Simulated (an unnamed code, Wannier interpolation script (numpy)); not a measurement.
# CsAu: Hall response at cheaper and tighter settings, part 2 of 2

Aim: repeat the whole chain for CsAu with tighter settings, and see what each step buys.

unnamed code; PBE, plane waves, spinors with spin–orbit coupling; Wannier interpolation.

So far. Step 8 (The state with spin–orbit coupling, the unnamed code): Against the run before, the free energy moves by 2.4 meV an atom.

### 9. Wannier functions

Level of this step: PBE plane-wave DFT on spinors with spin-orbit coupling, PAW potentials; Wannier functions (unnamed code).

The Wannier step is made anew for this run.

Trial orbitals: Cs 6s, Cs 6p, Au 6s, Au 6p and Au 5d (26 spinor functions). The windows are counted from 7.59 eV, midway between the highest filled and the lowest empty state of the run before: outer to 23.0 eV above it, frozen to 4.5 eV.

input.yaml reads:

```yaml
crystal:
  lattice:
    - [4.258, 0.0, 0.0]
    - [0.0, 4.258, 0.0]
    - [0.0, 0.0, 4.258]
  atoms:
    - { symbol: Cs, position: [0.5, 0.5, 0.5] }
    - { symbol: Au, position: [0.0, 0.0, 0.0] }
kpoints:
  mp_grid: { grid: [6, 6, 6] }
scf:
  occupations: { method: fermi_dirac, width: 0.05 }
  n_extra_bands: 16
  max_iter: 120
hamiltonian:
  xc: pbe
magnetization:
  noncollinear: true
  spin_orbit: true
checkpoint:
  read: ck
output:
  wannier:
    kmesh: [4, 4, 4]
    projections:
      - { species: Cs, l: s, shell: 6 }
      - { species: Cs, l: p, shell: 6 }
      - { species: Au, l: s, shell: 6 }
      - { species: Au, l: p, shell: 6 }
      - { species: Au, l: d, shell: 5 }
    seedname: w
    disentanglement: { window: [3.72, 30.59], frozen_window: [3.72, 12.06] }
```

Started as:

```sh
dft run input.yaml --threads 4 --pin off --max-ram 9216MiB --backend cpu --events-out ev --progress --plain --runs-dir out
```

Numbers of over 12 decimals in the logs are rounded to 6 here.

What it wrote:

```text
[...]
Crystal: 2 atoms, lattice volume = 77.200 Å³
Basis set: ecut = 420 eV, 1503 PW (Γ)
Bands: 44, of which v1, the nominal top of the filled ones, is band 28 counted from 1 (27 counted from 0)
Symmetry: 48 space group operations + 48 with time reversal
[...]
k-points: 20 of 216
Projection manifold: j_resolved (fully-relativistic pseudo-atomic orbitals)
[...]
k-point 0: bands = [... 24 lower, 5.3220, 5.3220, 5.5897, 5.5897, 11.1932, 11.1932, 11.1932, 11.1932, ... 12 higher]
  k-point 1: bands = [... 24 lower, 5.3802, 5.3802, 5.5963, 5.5963, 10.8064, 10.8064, 11.1872, 11.1872, ... 12 higher]
  k-point 2: bands = [... 24 lower, 5.6121, 5.6121, 5.6182, 5.6182, 9.1980, 9.1980, 11.1735, 11.1735, ... 12 higher]
  k-point 19: bands = [... 24 lower, 5.7643, 5.7643, 7.1166, 7.1166, 8.3085, 8.3085, 8.8545, 8.8545, ... 12 higher]
[key lines of the parts left out:]
SCF converged after 3 iterations
Magnetization: |M| = 0.0000 μB,  M = (+0.0000, +0.0000, +0.0000) μB
Free energy (F): -18862.323920 eV
Fermi energy:    7.558631 eV
```

It took 11 s on 4 threads of AMD EPYC 9R14 (Zen 4), shared host; peak memory 0.84 GiB.

The run warns that some states missed the solver's threshold; the test on the path below shows whether that reached the model.

The run wrote the overlaps, projections and energies for the next step.

### 10. Interpolation on dense meshes

The script again builds its own model from the overlaps and sums it.

berry.in reads:

```
seed = w
model = projections
fermi_energy = 7.58612
temperature = 300
threads = 4
meshes = 24 24 24  48 48 48  72 72 72
reduce_mesh = true
outer_window = 3.72 30.39
frozen_window = 3.72 12.06
subspace_iterations = 15
spread_steps = 150
start = atomic
broadening = 0.05
bands_file = bands.tsv
path = 0 0 0  0 0.5 0  0.5 0.5 0  0 0 0  0.5 0.5 0.5  0 0.5 0
check_window = 1.97
```

Started as:

```sh
python berry.py berry.in
```

What it wrote:

```text
Wannier interpolation of Berry-phase quantities

 bands 94, functions 26, k-points 64 (4 4 4), neighbours 6
 states in the outer window: 66 to 74; frozen: 16 to 20
 subspace: Omega_I = 56.4810 A^2 after 15 iterations; least singular value of the projections 1.26e-13; spread descent 150 steps; share on the trial orbitals 0.8762
 total spread 83.1289 A^2
   n      centre (A)                     spread (A^2)
   1    1.7824    3.1008    2.8777     6.9115
   2    2.5040    3.0054    1.4503     7.4954
   3    2.1335    2.0915    0.0605     2.9409
   4    2.1305    2.1688    4.1558     3.0595
   5    4.0636    2.0974    2.1595     3.6274
   6    0.2075    2.1344    2.0867     3.5252
[...]
sums are averaged over 96 operations of the point group (48 with time reversal)

 bands on the path within 1.97 eV of the Fermi level: miss against the run's own, r.m.s. 82.3 meV, largest 441 meV (563 levels)
 model ready after 5 s

 anomalous Hall conductivity at the Fermi level (S/cm)
   mesh            T = 0: yz          zx          xy    |  T: yz          zx          xy       seconds   points summed
   24   24   24          0.0         0.0         0.0  |         0.0         0.0         0.0       3.2     13824
   48   48   48          0.0         0.0         0.0  |         0.0         0.0         0.0       1.4      5376
   72   72   72          0.0         0.0         0.0  |         0.0         0.0         0.0       3.1     14080
 mesh 24 24 24: spin Hall z:xy x:yz y:zx     -15.3     -15.3     -15.3; orbital     -62.4     -62.4     -62.4; Nernst   0.000   0.000   0.000
 mesh 48 48 48: spin Hall z:xy x:yz y:zx     -15.3     -15.3     -15.3; orbital     -64.0     -64.0     -64.0; Nernst   0.000   0.000   0.000
 mesh 72 72 72: spin Hall z:xy x:yz y:zx     -15.3     -15.3     -15.3; orbital     -64.1     -64.1     -64.1; Nernst   0.000   0.000   0.000
 largest part removed by the averaging on the shifted mesh 24 24 24 (noise of model and mesh): ahc 1, shc 1, ohc 22

 at the Fermi level, T = 300 K: states below 12.000, density of states 0.000 /eV a cell
[...]
plasma energies xx yy zz (eV):    0.001    0.001    0.001
[...]
spin Hall conductivity ((hbar/e) S/cm); rows current, columns field
   x         0.0        0.0        0.0
             0.0        0.0      -15.3
             0.0       15.3        0.0
   y         0.0        0.0       15.3
             0.0        0.0        0.0
           -15.3        0.0        0.0
   z         0.0      -15.3        0.0
            15.3        0.0        0.0
             0.0        0.0        0.0
 orbital (atom-centred) Hall conductivity ((hbar/e) S/cm); rows current, columns field
   x         0.0        0.0        0.0
             0.0        0.0      -64.1
             0.0       64.1        0.0
   y         0.0        0.0       64.1
             0.0        0.0        0.0
           -64.1        0.0        0.0
   z         0.0      -64.1        0.0
            64.1        0.0        0.0
             0.0        0.0        0.0
[...]
done after 13 s
```

The job ended after 13 s (4 threads; peak memory 0.31 GiB).

The model misses the run's bands near the Fermi energy by more than 50 meV r.m.s. or 400 meV, so its sums are not taken as properties.

Read from the output:

| Quantity | Value |
| --- | --- |
| least singular value of the projections | 1.26e-13 |
| miss along the path near the Fermi energy, r.m.s. | 0.08225 eV |
| miss along the path near the Fermi energy, largest | 0.4406 eV |

### 11. Outcome

| Property | Result |
| --- | --- |
| comparison | none obtained |

What this shows: Fewer than two runs gave values that stand (420 eV, SCF 4×4×4, Wannier 3×3×3: the model missed its limits, 420 eV, SCF 5×5×5, Wannier 3×3×3: the model missed its limits and 420 eV, SCF 6×6×6, Wannier 4×4×4: the model missed its limits), so the series gives no comparison.

[Logs and program files are shortened in this print: banners, set-up blocks, solver, clock and traceback lines can be left out without a mark of their own.]

[Logs are printed without paths, hosts, clocks, repeated set-up lines and the standing remarks that a program may print on its own settings, such as how far it seeks lower states.]

[Hosts, paths, dates, database ids (printed as entryN), source tags and the programs' standing remarks are cut or masked in the printed files.]

[Where a cell is said to come from a database of computed structures, the database is the Materials Project.]

[Lattice constants of own cells that a recipe calls measured were typed without a cited source.]
